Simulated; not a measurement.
# Decaying states in the gap of BaH2

How good a tunnel barrier is BaH2, and along which direction does it leak most?

Calculated with an electronic-structure code; PBE DFT, plane waves, PAW files, in the first sound run; inputs show where later runs differ.

## Step 1: Starting point

The structure is hexagonal, space group P6_3/mmc (No. 194). Conventional cell: a = 4.462 Å, b = 4.462 Å, c = 6.055 Å, α = 90.00°, β = 90.00°, γ = 120.00°. Nearest to Ba lie 11 H at 2.58 to 3.03 Å. Nearest to H lie 5 Ba at 2.58 to 3.03 Å and 6 H at 2.99 Å. H has 6 Ba at 2.99 Å and 8 H at 2.99 to 3.03 Å nearest. Farther neighbours are not listed.

As a file:

```cif
data_structure
_symmetry_space_group_name_H-M 'P 1'
_symmetry_Int_Tables_number 1
_cell_length_a 4.4620
_cell_length_b 4.4620
_cell_length_c 6.0553
_cell_angle_alpha 90.000
_cell_angle_beta 90.000
_cell_angle_gamma 120.000
_cell_volume 104.41
loop_
_atom_site_label
_atom_site_type_symbol
_atom_site_fract_x
_atom_site_fract_y
_atom_site_fract_z
_atom_site_occupancy
Ba1 Ba 0.66667 0.33333 0.75000 1
Ba2 Ba 0.33333 0.66667 0.25000 1
H3 H 0.33333 0.66667 0.75000 1
H4 H 0.66667 0.33333 0.25000 1
H5 H 0.00000 0.00000 0.50000 1
H6 H 0.00000 0.00000 0.00000 1
```

## Step 2: The bulk crystal and its band edges

The energy window and the wavevectors of the next steps follow from the band edges, so these are searched first, off the mesh as well.

input.yaml

```yaml
crystal:
  lattice:
    - [4.4620250523, 0.0, 0.0]
    - [-2.2310125262, 3.8642270477, 0.0]
    - [0.0, 0.0, 6.05529259]
  atoms:
    - { symbol: Ba, position: [0.6666666667, 0.3333333333, 0.75] }
    - { symbol: Ba, position: [0.3333333333, 0.6666666667, 0.25] }
    - { symbol: H, position: [0.3333333333, 0.6666666667, 0.75] }
    - { symbol: H, position: [0.6666666667, 0.3333333333, 0.25] }
    - { symbol: H, position: [0.0, 0.0, 0.5] }
    - { symbol: H, position: [0.0, 0.0, 0.0] }
kpoints:
  mp_grid: { grid: [6, 6, 4] }
  band_path: { path: [VBM, CBM], npoints: 30 }
scf:
  occupations: { method: fixed }
hamiltonian:
  xc: pbe
output:
  eigenvalues: true
```

Started as:

```
> dft run input.yaml --threads 2 --pin off --max-ram 4096MiB --backend cpu --events-out ev --progress --plain --runs-dir out
```

Numbers of over 12 decimals in the logs are rounded to 6 here.

The log of the run:

```text
Engine: dft, aarch64-unknown-linux-gnu
Pseudopotentials: kind: paw
Pseudopotential: Ba, paw, valence charge 10, recommended cutoff 420 eV (normal), Ba.paw
Pseudopotential: H, paw, valence charge 1, recommended cutoff 420 eV (normal), H.paw
Functional definition: PBE
  parameter kappa = 0.804
  parameter beta = 0.066725
  exchange = pbe_x(kappa = kappa, mu = beta*pi^2/3)
  correlation = pbe_c(beta = beta)
Crystal: 6 atoms, lattice volume = 104.407 Å³
Basis set: ecut = 420 eV, 2055 PW (Γ)
Bands: 18, of which v1, the nominal top of the filled ones, is band 12 counted from 1 (11 counted from 0)
Symmetry: 24 space group operations
Space group: P63/mmc (ITA 194), of the structure as read, at distance tolerance 4.7e-5 Å
k-points: 21 of 144
Non-local potential: Ba, projectors of the file, l = 0: 3, l = 1: 2, l = 2: 2, l = 3: 2
Non-local potential: H, projectors of the file, l = 0: 2, l = 1: 1
PAW form: soft (Blöchl's): semilocal exchange-correlation on the pseudo side does not see the compensation charge
PAW one-centre angular grid: Ba, 194 points (default); XC on 64 Gauss nodes
PAW one-centre angular grid: H, 110 points (default); XC on 64 Gauss nodes
Initial density: superposition of atomic densities (neutral atoms: chi_scale 0, normalization atom), corrected by the library's trained network
Initial wavefunctions: pseudopotential atomic-orbital guess
Functional: x = pbe(κ = 0.804, μ = 0.219515), c = pbe(β = 0.066725)
SCF iter   1: F=—  HF=-11965.492210 eV  |F-HF|=—  |Δ(HF+E_count)|=         —  Δρ=1.32e-3  dr2=1.63e-3  ethr=1.77e-3  ⟨swp⟩=5.0  Hψ=1820  notcnv=0  defer=76
preconditioner: auto → Resta (q_TF=auto, 2.135 Å⁻¹)  ε∞=2.8  [insulator: Δε(μ)=1.796 eV  Ē_g=12.035 eV  n_scr=22 (ndim 8)  ℏωp=16.3 eV  f_vac=0.000  ε∞_Penn≈2.8]
SCF iter   2: F=—  HF=-11965.493226 eV  |F-HF|=—  |Δ(HF+E_count)|=   1.02e-3  Δρ=7.21e-4  dr2=4.60e-4  ethr=6.80e-6  ⟨swp⟩=2.0  Hψ=807  notcnv=0  defer=82
SCF iter   3: F=—  HF=-11965.493928 eV  |F-HF|=—  |Δ(HF+E_count)|=   7.02e-4  Δρ=1.45e-4  dr2=2.38e-5  ethr=1.91e-6  ⟨swp⟩=2.0  Hψ=598  notcnv=0  defer=82
SCF iter   4: F=—  HF=-11965.493942 eV  |F-HF|=—  |Δ(HF+E_count)|=   1.45e-5  Δρ=3.78e-5  dr2=1.99e-6  ethr=9.91e-8  ⟨swp⟩=2.3  Hψ=590  notcnv=0  defer=64
SCF iter   5: F=—  HF=-11965.493944 eV  |F-HF|=—  |Δ(HF+E_count)|=   1.50e-6  Δρ=9.58e-6  dr2=1.13e-7  ethr=8.30e-9  ⟨swp⟩=2.6  Hψ=579  notcnv=0  defer=65
SCF iter   6: F=-11965.493944 eV  HF=-11965.493944 eV  |F-HF|=7.42e-10  |Δ(HF+E_count)|=   7.79e-8  Δρ=1.09e-6  dr2=1.73e-9  ethr=4.17e-10  ⟨swp⟩=9.3  Hψ=2162  notcnv=0
SCF 1 converged in 6 iterations: F = -11965.493944 eV  dr2 = 1.73e-9
  greatest PAW one-centre occupation: 0.955 electrons in one spin orbital (limit 2), on the Ba atom at site 1 (counted from 0), in its partial waves of l = 0
NSCF: frozen V_eff on 28 k-points
NSCF: frozen V_eff on 28 k-points
[...]
SCF converged after 6 iterations
Free energy (F): -11965.493944 eV
Harris-Foulkes:  -11965.493944 eV  (|F-HF|=7.42e-10)
Internal energy: -11965.493944 eV  (E = F + TS)
E sigma→0 (E₀):  -11965.493944 eV
Fermi energy:    6.090082 eV
--- Per-component energies (eV) ---
  E_band       = -120.443827
  E_kinetic    = 389.661635
  E_local      = -595.658371  (includes V_loc(G=0)·N_el)
  E_nonlocal   = 118.973761
  E_hartree    = 179.532337
  E_xc         = -372.957175
  E_vxc        = -318.778613  (∫ρ·V_xc dr)
  E_paw        = -10453.338222  (= ΣΔE_a)
  E_vpaw       = -73.702134  (= ΣTr[D̂ρ^β])
  E_aug_tail   = -0.004588  (compensation charges beyond the density's cutoff)
  E_ewald      = -1231.703320
  E_smearing   = -0.000000  (= −TS)
  E_closure    = -0.000000  (closes the sum)
  Σ components = -11965.493944   (vs F -11965.493944, Δ=0.00e0)
--- Band table (eV; the first three rows and the last of 21) ---
  k-point 0: bands = [... 8 lower, 1.9693, 3.2828, 5.6883, 6.0901, 9.0796, 9.0796, 10.0422, 10.0422, ... 2 higher]
  k-point 1: bands = [... 8 lower, 2.3074, 3.3201, 5.5326, 6.0349, 8.8660, 8.8660, 9.5202, 9.5202, ... 2 higher]
  k-point 2: bands = [... 8 lower, 2.9957, 2.9957, 5.6712, 5.6712, 8.9525, 8.9525, 8.9525, 8.9525, ... 2 higher]
  k-point 20: bands = [... 8 lower, 4.4731, 4.4731, 4.6593, 4.6593, 7.8681, 7.8681, 10.6277, 10.6277, ... 2 higher]
```

Wall time 11 s (2 threads of Arm Neoverse N1, shared host); peak memory 0.33 GiB.

This step gave:

- free energy: -11965.4939 eV
- Fermi energy: 6.090 eV
- gap on the k-mesh: 1.778 eV
- gap on path: 1.778 eV, by band count; negative where bands overlap
- direct gap on path: 2.989 eV
- edge places on path: 0, 1.077 1/A along the path

Electronic bands along the path, in eV, zero at the Fermi level (highest filled level under fixed occupations); v1 is the highest filled band, c1 the lowest empty one:

```
  point     v4     v3     v2     v1    c1    c2    c3    c4
    VBM  -4.12  -2.81  -0.40   0.00  2.99  2.99  3.95  3.95
halfway  -2.74  -2.10  -1.32  -1.29  2.90  3.22  3.76  4.26
    CBM  -1.62  -1.62  -1.43  -1.43  1.78  1.78  4.54  4.54
```

The electronic bands as a text plot (rows in eV, shown from -4.1 to 4.0 only; labels by their first letter):

```
    3.8 |++++++++++++++++       +++++++++++++++++++++++
    3.5 |        +++++++++++++++
    3.2 |+++++++++++++++++++++++++++++++++++
    2.8 |                         ++++++++  +++
    2.5 |                                 +++++++++++
    2.1 |                                        ++++++++
    1.8 |                                                ++++++++
    1.5 |
    1.1 |
    0.8 |
    0.4 |
    0.1 |*****
   -0.2 |     *****
   -0.6 |****************
   -0.9 |                *******
   -1.2 |                       ********
   -1.6 |                               *************************
   -1.9 |                             ***************
   -2.3 |                    *********    ***
   -2.6 |       *************       ******
   -2.9 |*******                ****
   -3.3 |                  *****
   -3.6 |            ******
   -4.0 |************
         V                                                      C
```

The searched edges give 1.78 eV, as on the mesh.

## Step 3: Complex bands, plane (100), k-mesh 6×4×6

This step: PBE DFT, plane waves, PAW files; complex bands by layer matching along the plane's normal.

The same crystal is laid in a cell whose first two vectors span the (100) plane (indices of the standard conventional cell, whose axes can be ordered otherwise than in the bulk input). At fixed energy and wavevector in the plane the solver finds all kz, real and complex. A few wavevectors are listed, (0, 0), (-0.3333, -0.5) and (0.5, 0) in units of the plane's reciprocal vectors; the slowest state needn't be among them.

input.yaml

```yaml
crystal:
  lattice:
    - [4.4620250523, 0.0, 0.0]
    - [0.0, 6.05529259, 0.0]
    - [2.2310125262, 0.0, 3.8642270477]
  atoms:
    - { symbol: Ba, position: [0.6666666667, 0.25, 0.6666666667] }
    - { symbol: Ba, position: [0.3333333333, 0.75, 0.3333333333] }
    - { symbol: H, position: [0.3333333333, 0.25, 0.3333333333] }
    - { symbol: H, position: [0.6666666667, 0.75, 0.6666666667] }
    - { symbol: H, position: [0.0, 0.5, 0.0] }
    - { symbol: H, position: [0.0, 0.0, 0.0] }
kpoints:
  mp_grid: { grid: [6, 4, 6] }
scf:
  occupations: { method: fixed }
hamiltonian:
  xc: pbe
output:
  eigenvalues: true
  transmission:
    leads: [[0, 0]]
    kpoints: [[0.0, 0.0], [-0.3333, -0.5], [0.5, 0.0]]
    e_range: [-1.0, 2.78]
    de: 0.08
```

The log of the run:

```text
[...]
Crystal: 6 atoms, lattice volume = 104.407 Å³
Basis set: ecut = 420 eV, 2055 PW (Γ)
Bands: 18, of which v1, the nominal top of the filled ones, is band 12 counted from 1 (11 counted from 0)
Symmetry: 24 space group operations
[...]
k-points: 21 of 144
[...]
SCF iter   1: F=—  HF=-11965.492143 eV  |F-HF|=—  |Δ(HF+E_count)|=         —  Δρ=1.31e-3  dr2=1.61e-3  ethr=1.77e-3  ⟨swp⟩=5.0  Hψ=1820  notcnv=0  defer=76
[...]
SCF iter   6: F=-11965.493944 eV  HF=-11965.493944 eV  |F-HF|=8.08e-10  |Δ(HF+E_count)|=   7.82e-8  Δρ=1.21e-6  dr2=2.16e-9  ethr=4.17e-10  ⟨swp⟩=9.2  Hψ=2185  notcnv=0
SCF 1 converged in 6 iterations: F = -11965.493944 eV  dr2 = 2.16e-9
[...]
transmission: 5 of 15 steps passed
transmission: 10 of 15 steps passed
transmission: 15 of 15 steps passed
SCF converged after 6 iterations
Free energy (F): -11965.493944 eV
[...]
Internal energy: -11965.493944 eV  (E = F + TS)
E sigma→0 (E₀):  -11965.493944 eV
Fermi energy:    6.090081 eV
[...]
--- Band table (eV; the first three rows and the last of 21) ---
  k-point 0: bands = [... 8 lower, 1.9693, 3.2828, 5.6883, 6.0901, 9.0796, 9.0796, 10.0422, 10.0422, ... 2 higher]
  k-point 1: bands = [... 8 lower, 2.4177, 3.5236, 5.3623, 5.4181, 9.5014, 9.5908, 9.6037, 9.7051, ... 2 higher]
  k-point 2: bands = [... 8 lower, 3.3562, 3.8761, 4.6197, 4.8997, 9.0807, 9.6200, 9.7734, 10.6952, ... 2 higher]
  k-point 20: bands = [... 8 lower, 4.4731, 4.4731, 4.6593, 4.6593, 7.8681, 7.8681, 10.6277, 10.6277, ... 2 higher]
--- Transmission ---
  basis      : 243 plane waves across, 5 finite elements along
  points     : 3, as listed
  energies   : 48 from -1.000000 to 2.760000 eV about the Fermi level, 0.080000 eV apart; the leads are filled to 0.889030 eV, and channels, transmission and decay are at 0.920000 eV
  crystal 0  : H4Ba2, at the sites [0, 0], period 3.8642 Å: whole cells are its period
    offset         : up to 0.0000 Å between an atom of the period and one for which it stands
    channels       : 0.000000e0 a spin
    conductance    : none, the energies end too early or step too widely for 300 K: set another output.transmission.e_range or a lower de, or, where they end at an eighth of basis.ecutwfc, a higher one
    slowest decay  : 0.1896 /Å at (0.0000, 0.0000)
```

It took 2.4 min on 2 threads; peak memory 0.58 GiB.

This step gave:

```yaml
level_to_which_the_leads_are_filled: 0.8890 eV from the Fermi level
decay_constant_at_the_filling_level_zone_centre: 0.1896 Å⁻¹
decay_constant_at_the_filling_level_slowest_listed_point: 0.1896 Å⁻¹
```

K parallel (0, 0); values up to 1.5 1/Å, a degenerate pair printed once or twice; energies at which all values exceed this have no row. Table of Im kz of the slowest decaying states by energy, zero at the highest filled level on the SCF mesh:

```
energy (eV)  decay 1 (Å⁻¹)  decay 2 (Å⁻¹)  decay 3 (Å⁻¹)  decay 4 (Å⁻¹)
      -1.00          0.278          0.516          0.783          0.866
      -0.84          0.299          0.520          0.768          0.855
      -0.68          0.316          0.522          0.754          0.843
      -0.52          0.330          0.522          0.739          0.831
      -0.36          0.102          0.342          0.521          0.723
      -0.28          0.171          0.348          0.520          0.715
      -0.12          0.255          0.357          0.517          0.699
      -0.04          0.286          0.362          0.515          0.691
       0.04         0.0515          0.314          0.366          0.513
       0.20          0.109          0.363          0.373          0.508
       0.36          0.140          0.380          0.407          0.502
       0.52          0.161          0.385          0.451          0.494
       0.68          0.175          0.390          0.487          0.500
       0.84          0.186          0.394          0.478          0.576
       0.92          0.190          0.396          0.473          0.579
       1.08          0.195          0.399          0.463          0.557
       1.24          0.198          0.401          0.451          0.534
       1.40          0.198          0.403          0.439          0.510
       1.56          0.197          0.404          0.426          0.485
       1.72          0.193          0.404          0.411          0.458
       1.88          0.187          0.396          0.404          0.429
       2.04          0.179          0.378          0.398          0.403
       2.12          0.174          0.369          0.381          0.403
       2.28          0.162          0.345          0.349          0.401
       2.44          0.146          0.305          0.327          0.360
       2.60          0.126          0.257          0.269          0.303
       2.76         0.0993          0.117          0.198          0.274
```

K parallel (-0.3333, -0.5); values up to 1.5 1/Å, a degenerate pair printed once or twice; energies at which all values exceed this have no row. Im kz of the slowest decaying states against energy, zero at the highest filled level on the SCF mesh:

```
energy (eV)  decay 1 (Å⁻¹)  decay 2 (Å⁻¹)  decay 3 (Å⁻¹)  decay 4 (Å⁻¹)
      -1.00          0.287          0.479          0.869              -
      -0.84          0.307          0.507          0.863              -
      -0.60          0.326          0.532          0.852              -
      -0.44          0.334          0.541          0.541          0.842
      -0.28          0.339          0.547          0.547          0.831
      -0.04          0.340          0.550          0.814              -
       0.12          0.338          0.550          0.801              -
       0.28          0.334          0.548          0.548          0.788
       0.52          0.322          0.520          0.564          0.767
       0.68          0.311          0.497          0.577          0.753
       0.92          0.288          0.471          0.582          0.730
       1.08          0.268          0.455          0.581          0.714
       1.24          0.242          0.439          0.439          0.577
       1.48          0.189          0.413          0.568          0.671
       1.64          0.132          0.395          0.395          0.561
       1.80          0.375          0.551          0.634              -
       2.04          0.341          0.534          0.605              -
       2.20          0.315          0.520          0.585           1.50
       2.36          0.283          0.505          0.564           1.48
       2.60          0.218          0.479          0.479          0.530
       2.76          0.137          0.458          0.506           1.44
```

K parallel (0.5, 0); values up to 1.5 1/Å, a degenerate pair printed once or twice; energies at which all values exceed this have no row. Im kz of the slowest decaying states against energy, zero at the highest filled level on the SCF mesh:

```
energy (eV)  decay 1 (Å⁻¹)  decay 2 (Å⁻¹)  decay 3 (Å⁻¹)  decay 4 (Å⁻¹)
      -1.00          0.482          0.627          0.651           1.30
      -0.76          0.520          0.547          0.860           1.27
      -0.44          0.529          0.546          0.930           1.24
      -0.20          0.525          0.554          0.951           1.21
      -0.04          0.522          0.556          0.958           1.19
       0.04          0.521          0.556          0.960           1.18
       0.36          0.516          0.552          0.962           1.15
       0.60          0.512          0.544          0.957           1.12
       0.92          0.504          0.527          0.946           1.08
       1.16          0.497          0.510          0.934           1.05
       1.40          0.488          0.488          0.919           1.01
       1.72          0.450          0.475          0.897          0.971
       1.96          0.413          0.463          0.877          0.937
       2.20          0.364          0.450          0.855          0.902
       2.52          0.265          0.429          0.822          0.853
       2.76          0.104          0.411          0.794          0.817
```

At the listed wavevectors the last open channel is at -0.04 eV and the next at +1.80 eV on the grid. At +0.92 eV, the grid energy nearest the filling level (the middle of the gap on the SCF mesh), the slowest state at the listed wavevectors decays with κ = 0.190 Å⁻¹, its amplitude falling by e over 5.3 Å. Through 1 nm of this crystal that state's transmission falls by exp(−2 × 0.190 Å⁻¹ × 10 Å) = 0.023.

## Step 4: Decay over the two-dimensional zone, plane (100), k-mesh 6×4×6

The listed points could miss the slowest state, so one energy near mid-gap is solved on a mesh of 12×8.

Edit input.yaml of step 3 so:

```diff
@@ -20,6 +20,2 @@
   eigenvalues: true
-  transmission:
-    leads: [[0, 0]]
-    kpoints: [[0.0, 0.0], [-0.3333, -0.5], [0.5, 0.0]]
-    e_range: [-1.0, 2.78]
-    de: 0.08
+  transmission: { leads: [[0, 0]], kmesh: [12, 8], e_range: [0.89, 0.9], de: 0.05 }
```

The log of the run:

```text
[...]
Crystal: 6 atoms, lattice volume = 104.407 Å³
Basis set: ecut = 420 eV, 2055 PW (Γ)
Bands: 18, of which v1, the nominal top of the filled ones, is band 12 counted from 1 (11 counted from 0)
Symmetry: 24 space group operations
[...]
k-points: 21 of 144
[...]
SCF iter   1: F=—  HF=-11965.492143 eV  |F-HF|=—  |Δ(HF+E_count)|=         —  Δρ=1.31e-3  dr2=1.61e-3  ethr=1.77e-3  ⟨swp⟩=5.0  Hψ=1820  notcnv=0  defer=76
[...]
SCF iter   6: F=-11965.493944 eV  HF=-11965.493944 eV  |F-HF|=8.08e-10  |Δ(HF+E_count)|=   7.82e-8  Δρ=1.21e-6  dr2=2.16e-9  ethr=4.17e-10  ⟨swp⟩=9.2  Hψ=2185  notcnv=0
SCF 1 converged in 6 iterations: F = -11965.493944 eV  dr2 = 2.16e-9
[...]
transmission: 20 of 175 steps passed
transmission: 40 of 175 steps passed
[...]
transmission: 175 of 175 steps passed
SCF converged after 6 iterations
Free energy (F): -11965.493944 eV
[...]
Internal energy: -11965.493944 eV  (E = F + TS)
E sigma→0 (E₀):  -11965.493944 eV
Fermi energy:    6.090081 eV
[...]
--- Band table (eV; the first three rows and the last of 21) ---
  k-point 0: bands = [... 8 lower, 1.9693, 3.2828, 5.6883, 6.0901, 9.0796, 9.0796, 10.0422, 10.0422, ... 2 higher]
  k-point 1: bands = [... 8 lower, 2.4177, 3.5236, 5.3623, 5.4181, 9.5014, 9.5908, 9.6037, 9.7051, ... 2 higher]
  k-point 2: bands = [... 8 lower, 3.3562, 3.8761, 4.6197, 4.8997, 9.0807, 9.6200, 9.7734, 10.6952, ... 2 higher]
  k-point 20: bands = [... 8 lower, 4.4731, 4.4731, 4.6593, 4.6593, 7.8681, 7.8681, 10.6277, 10.6277, ... 2 higher]
--- Transmission ---
  basis      : 243 plane waves across, 5 finite elements along
  points     : 35, standing for a mesh of 12 x 8
  energies   : 1 from 0.890000 to 0.890000 eV about the Fermi level; the leads are filled to 0.889030 eV, and channels, transmission and decay are at 0.890000 eV
  crystal 0  : H4Ba2, at the sites [0, 0], period 3.8642 Å: whole cells are its period
[...]
channels       : 0.000000e0 a spin
    conductance    : none, crystal 0 has no channel at the energies, or these end too early or step too widely for 300 K: set another output.transmission.e_range or a lower de, or, where they end at an eighth of basis.ecutwfc, a higher one
    slowest decay  : 0.1883 /Å at (0.0000, 0.0000)
```

Run time: 94 s. Hardware: 2 threads; peak memory 0.63 GiB.

Numbers from this step:

```
least decay constant on the mesh : 0.1883 Å⁻¹
```

Slowest decay constant (1/Å; 0 where a channel is open) over k1 and k2. At 0.8900 eV from the Fermi level.

Values, 8 rows by 12 columns:
```
0.421 0.352 0.311 0.313 0.328 0.250 0.221 0.250 0.328 0.313 0.311 0.352
0.472 0.411 0.353 0.345 0.317 0.231 0.198 0.231 0.317 0.345 0.353 0.411
0.498 0.476 0.388 0.370 0.310 0.224 0.190 0.224 0.310 0.370 0.388 0.476
0.505 0.491 0.401 0.379 0.308 0.222 0.188 0.222 0.308 0.379 0.401 0.491
0.498 0.476 0.388 0.370 0.310 0.224 0.190 0.224 0.310 0.370 0.388 0.476
0.472 0.411 0.353 0.345 0.317 0.231 0.198 0.231 0.317 0.345 0.353 0.411
0.421 0.352 0.311 0.313 0.328 0.250 0.221 0.250 0.328 0.313 0.311 0.352
0.398 0.325 0.292 0.304 0.342 0.281 0.257 0.281 0.342 0.304 0.292 0.325
```
Columns: k1 (b1) from -0.5 to 0.417; rows upwards: k2 (b2) from -0.5 to 0.375.

The least value on the mesh is 0.188 Å⁻¹ at +0.89 eV. At that energy the listed points give about 0.188 Å⁻¹ by interpolation, so the mesh holds no clearly slower state.

[end of part 1 of 3]

[Logs are printed without paths, hosts, clocks, repeated set-up lines and the standing remarks that a program may print on its own settings, such as how far it seeks lower states.]

[Hosts, paths, dates, database ids (printed as entryN), source tags and the programs' standing remarks are cut or masked in the printed files.]
